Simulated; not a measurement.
# Charge state −1 of Te_O in Li2O (Fm-3m), part 3 of 3

Aim: the structure, spin and electronic states of Te_O in Li2O (Fm-3m) with charge −1. The model is a cell of 81 host atoms with 1 O taken out and 1 Te put in.

Plane-wave PAW DFT, PBEsol and r2SCAN; relaxation and single points of a defect supercell at fixed charge in a uniform background.

So far. Step 3 (Levels and charges at this geometry): Under PBEsol at the first k-point of a 2×2×2 shifted mesh, the highest filled state is spin up, spread over 32 of 81 atoms, and the lowest empty one, 0.36 eV above it, is spin up, spread over 66 of 81 atoms.

## Step 4: Single point on the relaxed structure, r2SCAN

Level of this step: plane-wave PAW DFT, r2SCAN; single point of a charged defect supercell on the structure relaxed with PBEsol; PAW set soft_1.

r2SCAN on the same structure is run to see how far the result rests on the functional, though not on the errors that semilocal functionals share; the sampling changes too, to one point at (¼, ¼, ¼), so differences hold both changes. This run also reports how far each state near the gap is spread, and the spin density at the nuclei.

The sampling is now one point at (¼, ¼, ¼).

The input, qm1_M1.r2scan/input.yaml:

```yaml
crystal:
  checkpoint: "../qm1_M1.relax.run"
  host: checkpoint
total_charge: -1
basis:
  ecutwfc: 500
  xc_grid: 2
hamiltonian:
  xc: r2scan
  pseudopotentials: { kind: paw, paw: { folder: soft_1 } }
kpoints:
  mp_grid: { grid: [1, 1, 1], shift: [0.25, 0.25, 0.25] }
magnetization:
  spin_polarized: true
  initial_magnetization: 1
  spin_locking: { lock_magnetization: hard }
scf:
  occupations: { method: fermi_dirac, width: 0.01 }
  max_iter: 80
output:
  forces: true
  eigenvalues: true
  charged_corrections:
    epsilon: 2.94
    static_epsilon: 7.44
    defect_position: [0.666667, 0.333333, 0.666667]
  eigenstates: { localisation: true }
  populations: true
  efg: {}
  band_densities: [{ bands: [v1, v1] }, { bands: [c1, c1] }]
  write_density: true
  write_potential: true
  volumetric_format: npy
checkpoint:
  write: "../qm1_M1.r2scan.run"
  compress: false
  write_wavefunctions: false
  write_every: 100000
```

Started as:

```bash
> dft run input.yaml --threads 4 --pin off --max-ram 7536MiB --backend cpu --events-out ev --progress --plain --runs-dir out
```

Numbers of over 12 decimals in the logs are rounded to 6 here.

Log:

```text
[...]
Warning: This run holds its total moment fixed (magnetization.spin_locking.lock_magnetization: hard) and mixes its density by anderson or broyden (scf.mixing.algorithm, typed or taken by auto). [...]
[...]
Crystal: 81 atoms, lattice volume = 647.690 Å³
Basis set: ecut = 500 eV, 16457 PW (Γ), exchange–correlation on 144×144×144 points (8 copies of the dense FFT grid, shifted against one another)
Bands: 249, of which v1, the nominal top of the filled ones, is band 168 counted from 1 (167 counted from 0)
Symmetry: 1 space group operations
[...]
k-points: 1
[...]
Starting moments: Σ|m| = 1 μB on 81 of 81 sites
[...]
--- Löwdin populations: 81 sites ---
  site symbol       q [e]    m [muB]
     0     Li      2.2989     0.0381
     1     Li      2.2653     0.0016
[...]
30     Li      2.2935     0.0029
[...]
33     Li      2.3556     0.0803
[...]
39     Li      2.2951     0.0037
[...]
43     Li      2.2941     0.0041
  [... 13 atoms left out ...]
    57     Li      2.2951     0.0037
  [... 3 atoms left out ...]
    61     Li      2.2941     0.0041
  [... 5 atoms left out ...]
    67     Li      2.3083     0.0145
    68      O      7.3274     0.0012
  [... 1 atom left out ...]
    70     Li      2.2944     0.0048
    71     Te     17.1060     0.0050
  [... 9 atoms left out ...]
  spilling = 0.013088 (of n_electrons = 335.000000)
--- Band densities, each state counted as filled ---
  window                                       electrons  max residual (eV)  cut levels
  bands: [v1, v1]                    1.000000 + 1.000000             2.5e-4           0
  bands: [c1, c1]                    1.000000 + 1.000000             3.0e-4           0
[key lines of the parts left out:]
SCF converged after 16 iterations
Magnetization: 1.0000 μB (168.0000 up, 167.0000 down)
Free energy (F): -32931.042562 eV
Fermi energy:    9.136080 (↑ 9.136422, ↓ 6.965252) eV
```

The job ended after 95 s (4 threads of Arm Neoverse V1, shared host; peak memory 2.6 GiB).

Under r2SCAN at one point at (¼, ¼, ¼) the largest force component on this structure is 0.39 eV/Å, so it isn't at rest in these settings.

Under r2SCAN at one point at (¼, ¼, ¼), the highest filled state is spin up, spread over 26 of 81 atoms, and the lowest empty one, 0.49 eV above it, is spin up, spread over 65 of 81 atoms.

The atoms' spheres hold 0.25 of the 1 μB, none over 0.03 μB.

Contact couplings A = (2/3) μ0 ge μB gN μN ρs / (2S h), for each element's most abundant magnetic isotope:

```csv
atom,isotope,distance from the centre (Å),contact spin density (e/Å³),A (MHz)
O60,17O,5.58,0.697,-62.6
O42,17O,5.58,0.696,-62.6
O33,17O,5.58,0.688,-61.8
O39,17O,3.34,0.656,-58.9
O57,17O,3.34,0.656,-58.9
```

Spin density in the ac plane at fractional y = 0.333, through the centre, with atoms of O and Te within 0.45 Å of it.

Ten even steps from '_' (-0.67 × 1e-2 e/Å³) to '@' (4.57 × 1e-2 e/Å³), each cell a mean:
```
................__::--............----____............
............::::............................::........
..............::............................::::......
......................................................
......................................................
......................................................
......................................................
......................................................
......................................................
......................................................
......................................................
......................................................
......................................................
......................................................
..............____....................................
..............::++##--................................
................++@@++................................
..................::..................................
......................................................
..................::------::..........................
..................::==++++==::........................
....................::==++==::........................
..............::++--..::--==::....==::................
..............__--%%--....::::..::%%++__..............
```
Columns run along a (9.7 Å), rows up along c (9.7 Å). Atoms in or near the plane, at fractional coordinates: O at (0.00, 0.00), O at (0.01, 0.32), O at (0.01, 0.67), O at (0.32, 0.01), O at (0.33, 0.34), O at (0.32, 0.67), O at (0.67, 0.01), O at (0.67, 0.32), Te at (0.67, 0.67).

From the caveats of place-levels on the PBEsol run of this state at a 2×2×2 shifted mesh, each cut to its opening words:

- charge −1 (1 μB): it parts from the run at its places by a charge that spreads by about 2.2 Å along one vector (1.4 Å or more is wide), by its potential at epsilon 2.94, taken [...]
- charge −1 (1 μB): a band-filling correction moves a carrier to the host's band edge, which changes its energy by -0.195 eV
- charge −1 (1 μB): its alignment with the host at atomic sites is doubtful: the mean over the far sites moves by +0.4572 eV from their farther parts to their nearer, more than [...]
- charge −1 (1 μB): the host's ions (past the first shell or, of a walk that freed a part, those that it held) aren't shown at rest: they stand up to 0.120 Å off their sites, 3.35 [...]
- charge −1 (1 μB): its displacements don't fall off away from the defect: farther atoms stand 0.021 Å off the host's places

## Step 5: Results

| Property | Result |
| --- | --- |
| charge | −1 |
| total moment | 1.00 μB, locked in the input |
| energy gained in the first finished relaxation of this state as set up | 7.17 eV, from the randomly displaced start |
| largest displacement from the ideal sites (PBEsol) | 0.41 Å |
| neighbours of Te72 (PBEsol) | Li 2.35, Li 2.35, Li 2.35, Li 2.35, Li 2.35, Li 2.36, Li 2.36, Li 2.36 Å |
| move of Te72 off its site | 0.03 Å |
| highest filled state at the first k-point (PBEsol, 2×2×2 shifted mesh) | spin up, spread over 32 of 81 atoms |
| lowest empty state at the first k-point (PBEsol, 2×2×2 shifted mesh) | 0.36 eV above it, spin up, spread over 66 of 81 atoms |
| highest filled state at the first k-point (r2SCAN, one point at (¼, ¼, ¼)) | spin up, spread over 26 of 81 atoms |
| lowest empty state at the first k-point (r2SCAN, one point at (¼, ¼, ¼)) | 0.49 eV above it, spin up, spread over 65 of 81 atoms |

**Reading.** At charge −1 the cell relaxes by 7.17 eV from its start (a figure that depends in part on that start) in its first finished relaxation; after the last one (PBEsol) atoms stand up to 0.41 Å from the ideal sites; at the first k-point (PBEsol, 2×2×2 shifted mesh) the highest filled state is spread over 32 of 81 atoms and the lowest empty one lies 0.36 eV above it. place-levels (PBEsol) holds charge −1 at 1 μB, and puts (0/−1) at 5.16 eV (with band filling) above the valence top, with a gap of 4.88 eV. The energy fell by 7.172 eV from the randomly displaced start; against the sites as typed, Li34 ends farthest off, by 0.41 Å, once the mean shift is taken out. Under PBEsol at a 2×2×2 shifted mesh the largest force component on this structure is 0.28 eV/Å, so it isn't at rest in these settings. Against a neutral run at the same places, place-levels reads the difference in charge as wide (2.23 Å where it is widest against the cell, wide from 1.37 Å); the carrier so read can be that of either run. Under PBEsol at a 2×2×2 shifted mesh, the place-levels run that reads this state adds a band-filling term of -0.20 eV, which it does where it finds carriers beyond a band edge of the host. Under PBEsol the spin or a carrier reads as spread out; as far as it is, those hyperfine couplings shrink as the cell grows and aren't those of a centre alone. Under r2SCAN at one point at (¼, ¼, ¼), the place-levels run that reads this state adds a band-filling term of -0.15 eV, which it does where it finds carriers beyond a band edge of the host. Under r2SCAN the spin or a carrier reads as spread out; as far as it is, those hyperfine couplings shrink as the cell grows and aren't those of a centre alone. What this leaves open (PBEsol results): PBEsol makes the gap too small and tends to spread out bound carriers; spin–orbit coupling, which can matter with heavy atoms, is left out; force components of up to 0.28 eV/Å remain in a run at the final settings.

[Logs are printed without paths, hosts, clocks, repeated set-up lines and the standing remarks that a program may print on its own settings, such as how far it seeks lower states.]

[Hosts, paths, dates, database ids (printed as entryN), source tags and the programs' standing remarks are cut or masked in the printed files.]

[A defect's name tells the site on which it was built; relaxed atoms can leave that site.]

[For some hosts the program warned that the k-mesh of the response run may be too coarse for force constants and the static dielectric constant; such warnings are not shown here.]
